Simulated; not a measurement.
# Where the muon stops in SrWO4

Wanted: stable muon positions in SrWO4, their energies and their couplings to electrons and nuclei. The muon is a hydrogen atom in the runs.

Program: an electronic-structure code. Level of theory: DFT, PBE, plane-wave PAW, PAW set soft_2, spin-polarised where the cell is neutral, scalar-relativistic. Results are calculated unless marked as measured.

## Step 1: The structure

The cell holds 25 atoms: 4 W, 4 Sr, 16 O and 1 H. Its edges and angles: a = 7.102 Å, b = 7.102 Å, c = 7.694 Å, α = 90.0°, β = 90.0°, γ = 65.6°. It derives from SrWO4. Nearest the centre at fractional (0.282, 0.286, 0.007): H25 at 0.00 Å, O9 at 2.11 Å, O13 at 2.15 Å, O16 at 2.19 Å, O12 at 2.22 Å, O19 at 2.38 Å, O22 at 2.43 Å, W1 at 2.58 Å. The cell carries charge +1.

## Step 2: Start at (0.282, 0.286, 0.007), cell charge +1

The muon is put into a void, 2.11 Å from the nearest atom. The cell has one electron fewer, as for a bare positive muon.

input.yaml

```yaml
crystal:
  lattice:
    - [-2.72011217, 2.72011217, 5.96992558]
    - [2.72011217, -2.72011217, 5.96992558]
    - [5.44022434, 5.44022434, 0.0]
  atoms:
    - { symbol: W, position: [0.5, 0.5, 0.0] }
    - { symbol: W, position: [0.0, 0.0, 0.5] }
    - { symbol: W, position: [0.0, 0.5, 0.25] }
    - { symbol: W, position: [0.5, 0.0, 0.75] }
    - { symbol: Sr, position: [0.0, 0.0, 0.0] }
    - { symbol: Sr, position: [0.5, 0.5, 0.5] }
    - { symbol: Sr, position: [0.5, 0.0, 0.25] }
    - { symbol: Sr, position: [0.0, 0.5, 0.75] }
    - { symbol: O, position: [0.105856125, 0.228125255, 0.203300965] }
    - { symbol: O, position: [0.605856125, 0.728125255, 0.703300965] }
    - { symbol: O, position: [0.870291655, 0.963689725, 0.311134565] }
    - { symbol: O, position: [0.370291655, 0.463689725, 0.811134565] }
    - { symbol: O, position: [0.463689725, 0.370291655, 0.188865435] }
    - { symbol: O, position: [0.963689725, 0.870291655, 0.688865435] }
    - { symbol: O, position: [0.728125255, 0.605856125, 0.296699035] }
    - { symbol: O, position: [0.228125255, 0.105856125, 0.796699035] }
    - { symbol: O, position: [0.271874745, 0.894143875, 0.453300965] }
    - { symbol: O, position: [0.771874745, 0.394143875, 0.953300965] }
    - { symbol: O, position: [0.036310275, 0.629708345, 0.061134565] }
    - { symbol: O, position: [0.536310275, 0.129708345, 0.561134565] }
    - { symbol: O, position: [0.129708345, 0.536310275, 0.438865435] }
    - { symbol: O, position: [0.629708345, 0.036310275, 0.938865435] }
    - { symbol: O, position: [0.394143875, 0.771874745, 0.046699035] }
    - { symbol: O, position: [0.894143875, 0.271874745, 0.546699035] }
    - { symbol: H, position: [0.2822, 0.28587, 0.00735] }
total_charge: 1
kpoints:
  mp_grid: { grid: [2, 2, 2] }
scf:
  lower_state_search: "off"
  occupations: { method: fermi_dirac, width: 0.02 }
hamiltonian:
  xc: pbe
output:
  efg:
    contact_densities: true
    quadrupole_moments_barn: { Sr: 0.305, O: -0.02558 }
  forces: true
# [... lines on directions and stored grids left out ...]
relax:
  f_tol: 0.03
  max_steps: 35
```

Run with:

```bash
$ dft run input.yaml --threads 4 --pin off --max-ram 8192MiB --backend cpu --events-out ev --progress --plain --runs-dir out
```

Numbers of over 12 decimals in the logs are rounded to 6 here.

Output:

```text
Sr, W: output.efg is read without spin–orbit coupling, which moves field gradients at and beside such atoms by some per cent and up to a factor of two; PAW files take it under magnetization.noncollinear and magnetization.spin_orbit
Engine: dft, x86_64-unknown-linux-gnu
Pseudopotentials: kind: paw
Pseudopotential: W, paw, valence charge 14, recommended cutoff 420 eV (normal), W.paw
Pseudopotential: Sr, paw, valence charge 10, recommended cutoff 420 eV (normal), Sr.paw
Pseudopotential: O, paw, valence charge 6, recommended cutoff 420 eV (normal), O.paw
Pseudopotential: H, paw, valence charge 1, recommended cutoff 420 eV (normal), H.paw
Functional definition: PBE
  parameter kappa = 0.804
  parameter beta = 0.066725
  exchange = pbe_x(kappa = kappa, mu = beta*pi^2/3)
  correlation = pbe_c(beta = beta)
Crystal: 25 atoms, lattice volume = 353.372 Å³
Basis set: ecut = 420 eV, 6875 PW (Γ), exchange–correlation on 96×96×108 points (8 copies of the dense FFT grid, shifted against one another)
Bands: 121, of which v1, the nominal top of the filled ones, is band 96 counted from 1 (95 counted from 0)
Symmetry: 1 space group operations
Space group: P1 (ITA 1), of the structure as read, at distance tolerance 7.1e-5 Å
k-points: 8
Non-local potential: W, projectors of the file, l = 0: 3, l = 1: 2, l = 2: 2, l = 3: 1
Non-local potential: Sr, projectors of the file, l = 0: 3, l = 1: 2, l = 2: 2
Non-local potential: O, projectors of the file, l = 0: 2, l = 1: 2, l = 2: 1
Non-local potential: H, projectors of the file, l = 0: 2, l = 1: 1
PAW form: soft (Blöchl's): semilocal exchange-correlation on the pseudo side does not see the compensation charge
PAW one-centre angular grid: W, 590 points (default); XC on 64 Gauss nodes
PAW one-centre angular grid: Sr, 110 points (default); XC on 64 Gauss nodes
PAW one-centre angular grid: O, 110 points (default); XC on 64 Gauss nodes
PAW one-centre angular grid: H, 110 points (default); XC on 64 Gauss nodes
Initial density: superposition of atomic densities (neutral atoms scaled as one to the charged cell's electrons: chi_scale 0, normalization atom), corrected by the library's trained network
Initial wavefunctions: pseudopotential atomic-orbital guess
Functional: x = pbe(κ = 0.804, μ = 0.219515), c = pbe(β = 0.066725)
SCF iter   1: F=—  HF=-64841.902362 eV  |F-HF|=—  |Δ(HF+E_count)|=         —  Δρ=2.04e-2  dr2=2.73e0  ethr=1.77e-3  ⟨swp⟩=6.4  Hψ=4315  notcnv=0  defer=39
preconditioner: auto → Resta (q_TF=auto, 2.465 Å⁻¹)  ε∞=4.5  [insulator: Δε(μ)=2.688 eV  Ē_g=12.983 eV  σ=0.020 eV  W_gap=1.00  n_scr=84 (ndim 8)  ℏωp=24.4 eV  f_vac=0.045  D(μ)=0.00/eV (n_scr^D=0)  ε∞_Penn≈4.5]
[...]
--- Forces (eV/Å), atoms counted from 1 ---
  atom   1  W     -0.02417229     0.00072381    -0.00528890
  atom   2  W      0.02420644     0.00529265    -0.00871073
  atom   3  W      0.01021915     0.00217620    -0.00088619
  atom   4  W     -0.00258876    -0.00688903     0.00764823
  atom   5  Sr    -0.00205160    -0.00165539    -0.00573196
  atom   6  Sr    -0.00364753     0.00757505     0.00502094
  atom   7  Sr     0.00112021    -0.00262990     0.00136987
  atom   8  Sr     0.00035394    -0.00436234     0.00032275
[...]
atom  22  O     -0.00523495    -0.00497679    -0.00742945
  atom  23  O      0.00954431    -0.00484774     0.00444434
  atom  24  O     -0.00065557     0.00239442    -0.00336789
  atom  25  H      0.01181860     0.01147385    -0.00338189
  max |Σ_I F_I| component: 8.38e-5 eV/Å
--- PAW observables at the nuclei: V_zz in 10²¹ V/m², potentials from the cell's mean, atoms counted from 1 ---
[...]
atom  24  O  V_zz =    -1.947986   η = 0.7742   by run symmetry: allowed   C_q = +1.2049 MHz
            electrostatic potential = -624.257429 V   contact ρ = 2158.344422 e/Å³
  atom  25  H  V_zz =    +2.911762   η = 0.0355   by run symmetry: allowed
            electrostatic potential = -40.695715 V   contact ρ = 2.759630 e/Å³
--- Band table (eV; the first three rows and the last of 8) ---
  k-point 0: bands = [... 92 lower, 6.2956, 6.4148, 6.5782, 6.6314, 10.4366, 10.8156, 11.2111, 11.3861, ... 21 higher]
  k-point 1: bands = [... 92 lower, 6.3266, 6.3855, 6.4826, 6.5801, 10.5117, 10.8674, 11.2971, 11.5152, ... 21 higher]
  k-point 2: bands = [... 92 lower, 6.3252, 6.4139, 6.4938, 6.6166, 10.4771, 10.8455, 11.3061, 11.4166, ... 21 higher]
  k-point 7: bands = [... 92 lower, 6.3549, 6.4662, 6.4985, 6.5774, 10.5376, 10.7755, 11.3002, 11.4342, ... 21 higher]
--- Relaxed structure (12 steps of the walk, 11 accepted, 0 SCFs on fresh bases) ---
  F+E_penalty+E_count = -64844.33066992 eV   max|allowed force component| = 2.420e-2 eV/Å
  atoms:
    - { symbol: W, position: [0.505656, 0.503673, 0.00253741] }
    - { symbol: W, position: [0.00831211, 0.00299876, 0.493119] }
    - { symbol: W, position: [-0.00175981, 0.498184, 0.249581] }
    - { symbol: W, position: [0.496577, 0.00739571, 0.756022] }
    - { symbol: Sr, position: [-0.00245183, -0.011288, -0.00972596] }
    - { symbol: Sr, position: [0.500279, 0.502229, 0.503540] }
    - { symbol: Sr, position: [0.520291, -0.00613966, 0.258487] }
    - { symbol: Sr, position: [-0.00639956, 0.509667, 0.742467] }
    - { symbol: O, position: [0.138982, 0.216671, 0.166919] }
    - { symbol: O, position: [0.599562, 0.736774506745, 0.705310] }
    - { symbol: O, position: [0.880902, 0.964489, 0.304698] }
    - { symbol: O, position: [0.367632, 0.471854, 0.816960] }
    - { symbol: O, position: [0.467581, 0.373134, 0.190190] }
    - { symbol: O, position: [0.966390, 0.879249, 0.683450] }
    - { symbol: O, position: [0.730756, 0.607351, 0.299701] }
    - { symbol: O, position: [0.224480, 0.125084, 0.817127] }
[...]
- { symbol: O, position: [0.129696, 0.538106, 0.431659] }
    - { symbol: O, position: [0.634329, 0.035816, 0.941055] }
    - { symbol: O, position: [0.398455, 0.774694, 0.051564] }
    - { symbol: O, position: [0.915957, 0.279745, 0.518469] }
    - { symbol: H, position: [0.185339, 0.215388, 0.043451] }
[key lines of the parts left out:]
SCF converged after 8 iterations
Free energy (F): -64844.330670 eV
Fermi energy:    8.528965 eV
```

Run time: 69 s. Hardware: 4 threads of Intel Xeon Platinum 8488C (Sapphire Rapids), shared host; peak memory 1.3 GiB; 4.1 min of CPU time.

Step by step:

```csv
step,energy less that of the first step (eV),largest force component (eV/Å)
1,0.0000,1.7261
2,-0.5073,0.8008
3,-1.0913,2.0449
4,-2.1223,2.8324
5,-2.5301,4.2996
6,-3.0266,1.4245
7,-3.1629,0.3913
8,-3.1924,0.3350
9,-3.2067,0.2754
10,-3.2182,0.1319
11,-3.2171,0.1074
12,-3.2200,0.0242
```

Relaxation step 11 was tried and not accepted.

The atoms that moved most (Å):

```csv
atom,dx,dy,dz,length
H25,0.268,0.125,-0.999,1.042
O9,-0.319,-0.077,0.129,0.353
O24,-0.192,-0.116,0.177,0.285
O16,0.173,0.049,0.093,0.203
Sr7,-0.026,0.118,0.084,0.147
Sr5,-0.077,-0.029,-0.082,0.116
O11,-0.062,-0.008,0.068,0.092
W2,-0.052,-0.023,0.068,0.088
```

Final coordinates:

```cif
data_structure
_symmetry_space_group_name_H-M 'P 1'
_symmetry_Int_Tables_number 1
_cell_length_a 7.1020
_cell_length_b 7.1020
_cell_length_c 7.6936
_cell_angle_alpha 90.000
_cell_angle_beta 90.000
_cell_angle_gamma 65.593
_cell_volume 353.37
loop_
_atom_site_label
_atom_site_type_symbol
_atom_site_fract_x
_atom_site_fract_y
_atom_site_fract_z
_atom_site_occupancy
W1 W 0.50566 0.50367 0.00254 1
W2 W 0.00831 0.00300 0.49312 1
W3 W 0.99824 0.49818 0.24958 1
W4 W 0.49658 0.00740 0.75602 1
Sr5 Sr 0.99755 0.98871 0.99027 1
Sr6 Sr 0.50028 0.50223 0.50354 1
Sr7 Sr 0.52029 0.99386 0.25849 1
Sr8 Sr 0.99360 0.50967 0.74247 1
O9 O 0.13898 0.21667 0.16692 1
O10 O 0.59956 0.73677 0.70531 1
O11 O 0.88090 0.96449 0.30470 1
O12 O 0.36763 0.47185 0.81696 1
O13 O 0.46758 0.37313 0.19019 1
O14 O 0.96639 0.87925 0.68345 1
O15 O 0.73076 0.60735 0.29970 1
O16 O 0.22448 0.12508 0.81713 1
O17 O 0.27939 0.89577 0.45010 1
O18 O 0.77982 0.39597 0.95612 1
O19 O 0.02809 0.63260 0.06711 1
O20 O 0.53434 0.13646 0.56744 1
O21 O 0.12970 0.53811 0.43166 1
O22 O 0.63433 0.03582 0.94106 1
O23 O 0.39845 0.77469 0.05156 1
O24 O 0.91596 0.27974 0.51847 1
H25 H 0.18534 0.21539 0.04345 1
```

Nearest to the muon at the end: O 1.00 Å, O 1.84 Å, W 2.47 Å, Sr 2.51 Å, O 2.71 Å, O 2.71 Å. The second moment of the nuclear dipoles gives a zero-field width Δ of 0.019 μs⁻¹, carried by rare isotopes, so the decay isn't the Gaussian Kubo-Toyabe form.

## Step 3: Start at (0.282, 0.286, 0.007), neutral cell

The muon is put into a void, 2.11 Å from the nearest atom. The cell keeps the electron, as for muonium.

input.yaml, as its differences from that of step 2:

```diff
@@ -30,4 +30,5 @@
     - { symbol: O, position: [0.894143875, 0.271874745, 0.546699035] }
-    - { symbol: H, position: [0.2822, 0.28587, 0.00735] }
-total_charge: 1
+    - { symbol: H, position: [0.2822, 0.28587, 0.00735], spin: 0.8 }
+magnetization:
+  spin_polarized: true
 kpoints:
```

Output:

```text
[...]
Crystal: 25 atoms, lattice volume = 353.372 Å³
Basis set: ecut = 420 eV, 6875 PW (Γ), exchange–correlation on 96×96×108 points (8 copies of the dense FFT grid, shifted against one another)
Bands: 122, of which v1, the nominal top of the filled ones, is band 97 counted from 1 (96 counted from 0)
Symmetry: 1 space group operations
[...]
k-points: 8
[...]
Starting moments: Σ|m| = 0.8 μB on 1 of 25 sites
[...]
SCF iter   1: F=—  HF=-64849.023004 eV  |F-HF|=—  |Δ(HF+E_count)|=         —  Δρ=4.83e-2 (↑4.83e-2 ↓4.69e-2)  dr2=6.05e1  dr2_m=3.51e-2  M=1.000 μB ∫|m|=1.007 μB  β_m=1.00  ethr=3.10e-3  ⟨swp⟩=9.5  Hψ=10969  notcnv=0  defer=27
[...]
spin=Collinear: Resta preconditioning applied to the charge; magnetization (m = ρ↑ − ρ↓) channel mixes plain (no charge-response kernel on spin).
[...]
- { symbol: Sr, position: [-7.609872846679001e-5, 3.517605994215214e-5, 0.000285171] }
    - { symbol: Sr, position: [0.500832, 0.501034, 0.500301] }
    - { symbol: Sr, position: [0.498454, 0.00501778, 0.249941] }
    - { symbol: Sr, position: [0.00491144, 0.498494, 0.750741] }
    - { symbol: O, position: [0.092632, 0.230357, 0.215597] }
    - { symbol: O, position: [0.615369, 0.723409, 0.698656] }
    - { symbol: O, position: [0.870025, 0.965209, 0.312633] }
    - { symbol: O, position: [0.373431, 0.470947, 0.810358] }
    - { symbol: O, position: [0.470772, 0.373672, 0.190298] }
    - { symbol: O, position: [0.965200, 0.870149, 0.687958] }
    - { symbol: O, position: [0.723246, 0.615575, 0.301917] }
    - { symbol: O, position: [0.230222, 0.092877, 0.784958] }
[...]
- { symbol: O, position: [0.130269, 0.536055, 0.441279] }
    - { symbol: O, position: [0.630766, 0.034803, 0.935389] }
    - { symbol: O, position: [0.396818, 0.776028, 0.046293] }
    - { symbol: O, position: [0.892480, 0.273566, 0.550172] }
    - { symbol: H, position: [0.262581, 0.262670, 0.000194793] }
[key lines of the parts left out:]
SCF converged after 8 iterations
Magnetization: 1.0000 μB (97.0000 up, 96.0000 down)
Free energy (F): -64833.177537 eV
Fermi energy:    9.251367 eV
```

Elapsed: 66 s, on 4 threads; peak memory 1.5 GiB; 3.9 min of CPU time.

Relaxation path:

```csv
step,energy less that of the first step (eV),largest force component (eV/Å)
1,0.0000,0.3295
2,-0.0591,0.2419
3,-0.1097,0.0756
4,-0.1133,0.0480
5,-0.1150,0.0233
```

The atoms that moved most (Å):

```csv
atom,dx,dy,dz,length
H25,-0.049,-0.029,-0.256,0.262
O9,0.109,0.025,-0.066,0.130
O16,-0.105,-0.023,-0.065,0.125
O15,0.068,-0.011,0.029,0.075
O10,-0.064,0.013,0.029,0.071
O13,-0.002,0.018,0.062,0.065
O12,0.007,-0.015,0.062,0.064
W3,0.053,0.000,-0.006,0.054
```

Final coordinates:

```xyz
25
Lattice="-2.7201 2.7201 5.9699 2.7201 -2.7201 5.9699 5.4402 5.4402 0.0000" Properties=species:S:1:pos:R:3 pbc="T T T"
W     0.0023    0.0012    6.0163
W     2.7221    2.7212    0.0221
W     2.7734    0.0000    2.9787
W     2.6708    5.4428    2.9789
Sr    0.0019    0.0012   -0.0002
Sr    2.7223    2.7212    5.9811
Sr    0.0175    2.7019    3.0057
Sr    5.4268    2.7416    3.0053
O     1.5475    0.7983    1.9282
O     4.0947    3.5070    7.9924
O     1.9597    1.4419   10.9562
O     4.6738    4.1433    5.0409
O     0.7711    1.2994    5.0413
O     3.4841    4.0012   10.9569
O     1.3496    1.9354    7.9927
O     3.8968    4.6439    1.9289
O     4.1348    0.7656    6.9615
O     4.1611    6.2219    7.0016
O     1.9763   -1.2670    3.9732
O     1.9395    4.1461    3.9783
O     3.5044    1.2969    3.9779
O     3.4676    6.7098    3.9734
O     1.2833   -0.7796    7.0018
O     1.3095    4.6766    6.9612
H     0.0013    0.0008    3.1357
```

Nearest to the muon at the end: O 2.12 Å, O 2.12 Å, O 2.43 Å, O 2.43 Å, O 2.49 Å, O 2.49 Å. The cell keeps 1.00 μB; muon coupling A_iso 4240 MHz.

## Step 4: Start at (-0.005, 0.290, 0.126), cell charge +1

The muon is put 0.94 Å from its nearest atom, a rough guess at a bonding site. The cell has one electron fewer, as for a bare positive muon.

input.yaml, as its differences from that of step 3:

```diff
@@ -30,5 +30,4 @@
     - { symbol: O, position: [0.894143875, 0.271874745, 0.546699035] }
-    - { symbol: H, position: [0.2822, 0.28587, 0.00735], spin: 0.8 }
-magnetization:
-  spin_polarized: true
+    - { symbol: H, position: [-0.00516, 0.28958, 0.12626] }
+total_charge: 1
 kpoints:
@@ -45,3 +44,2 @@
   forces: true
-# [... lines on directions and stored grids left out ...]
 relax:
```

Output:

```text
[...]
Crystal: 25 atoms, lattice volume = 353.372 Å³
Basis set: ecut = 420 eV, 6875 PW (Γ), exchange–correlation on 96×96×108 points (8 copies of the dense FFT grid, shifted against one another)
Bands: 121, of which v1, the nominal top of the filled ones, is band 96 counted from 1 (95 counted from 0)
Symmetry: 1 space group operations
[...]
k-points: 8
[...]
SCF iter   1: F=—  HF=-64842.696533 eV  |F-HF|=—  |Δ(HF+E_count)|=         —  Δρ=9.04e-3  dr2=3.49e-1  ethr=1.77e-3  ⟨swp⟩=6.6  Hψ=4274  notcnv=0  defer=44
[...]
SCF iter   7: F=-64842.583622 eV  HF=-64842.583626 eV  |F-HF|=3.86e-6  |Δ(HF+E_count)|=   1.63e-5  Δρ=7.47e-5  dr2=1.91e-5  ethr=1.17e-8  ⟨swp⟩=4.0  Hψ=3855  notcnv=0
SCF 1 converged in 7 iterations: F = -64842.583622 eV  dr2 = 1.91e-5
[...]
- { symbol: W, position: [-0.014262, 0.554723, 0.261793] }
    - { symbol: W, position: [0.506804, -0.00559805, 0.751631] }
    - { symbol: Sr, position: [0.010388, -0.023087, -0.018099] }
    - { symbol: Sr, position: [0.505475, 0.500191, 0.507377] }
    - { symbol: Sr, position: [0.487436, 0.015877, 0.248475] }
    - { symbol: Sr, position: [0.00643915, 0.487365, 0.749699] }
    - { symbol: O, position: [0.057915, 0.274033, 0.196430] }
    - { symbol: O, position: [0.611058, 0.720366, 0.712234] }
    - { symbol: O, position: [0.890544, 0.913980, 0.306637] }
    - { symbol: O, position: [0.377110, 0.460094, 0.815694] }
    - { symbol: O, position: [0.464852, 0.374849, 0.192242] }
    - { symbol: O, position: [0.978882, 0.854542, 0.687552] }
    - { symbol: O, position: [0.719347, 0.635357, 0.309530] }
    - { symbol: O, position: [0.234300, 0.103031, 0.798632] }
[...]
- { symbol: O, position: [0.144696, 0.525410, 0.447943] }
    - { symbol: O, position: [0.635143, 0.034449, 0.939732] }
    - { symbol: O, position: [0.399787, 0.768602, 0.050284] }
    - { symbol: O, position: [0.888272, 0.260008, 0.540376] }
    - { symbol: H, position: [-0.057109, 0.312773, 0.100525] }
[key lines of the parts left out:]
SCF converged after 7 iterations
Free energy (F): -64844.197281 eV
Fermi energy:    8.531042 eV
```

Elapsed: 62 s, on 4 threads; peak memory 1.3 GiB; 3.5 min of CPU time.

Relaxation path:

```csv
step,energy less that of the first step (eV),largest force component (eV/Å)
1,0.0000,6.7245
2,-1.2241,1.2845
3,-1.4885,0.4883
4,-1.5397,0.3974
5,-1.5892,0.2754
6,-1.6015,0.1733
7,-1.6057,0.0664
8,-1.6076,0.0617
9,-1.6095,0.0690
10,-1.6111,0.0839
11,-1.6127,0.0505
12,-1.6135,0.0366
13,-1.6137,0.0129
```

The atoms that moved most (Å):

```csv
atom,dx,dy,dz,length
H25,0.064,-0.344,-0.172,0.390
W3,0.252,-0.123,0.242,0.370
O9,0.218,-0.293,-0.012,0.365
O11,-0.215,0.166,-0.176,0.323
O15,0.174,-0.034,0.124,0.216
Sr5,-0.190,-0.007,-0.076,0.204
O18,-0.017,0.134,0.005,0.135
O21,-0.021,0.120,0.024,0.124
```

Nearest to the muon at the end: O 1.05 Å, O 1.46 Å, W 2.24 Å, Sr 2.41 Å, O 2.66 Å, O 2.71 Å. The second moment of the nuclear dipoles gives a zero-field width Δ of 0.017 μs⁻¹, carried by rare isotopes, so the decay isn't the Gaussian Kubo-Toyabe form.

(Continued in part 2 of 2.)

[Logs are printed without paths, hosts, clocks, repeated set-up lines and the standing remarks that a program may print on its own settings, such as how far it seeks lower states.]

[Hosts, paths, dates, database ids (printed as entryN), source tags and the programs' standing remarks are cut or masked in the printed files.]
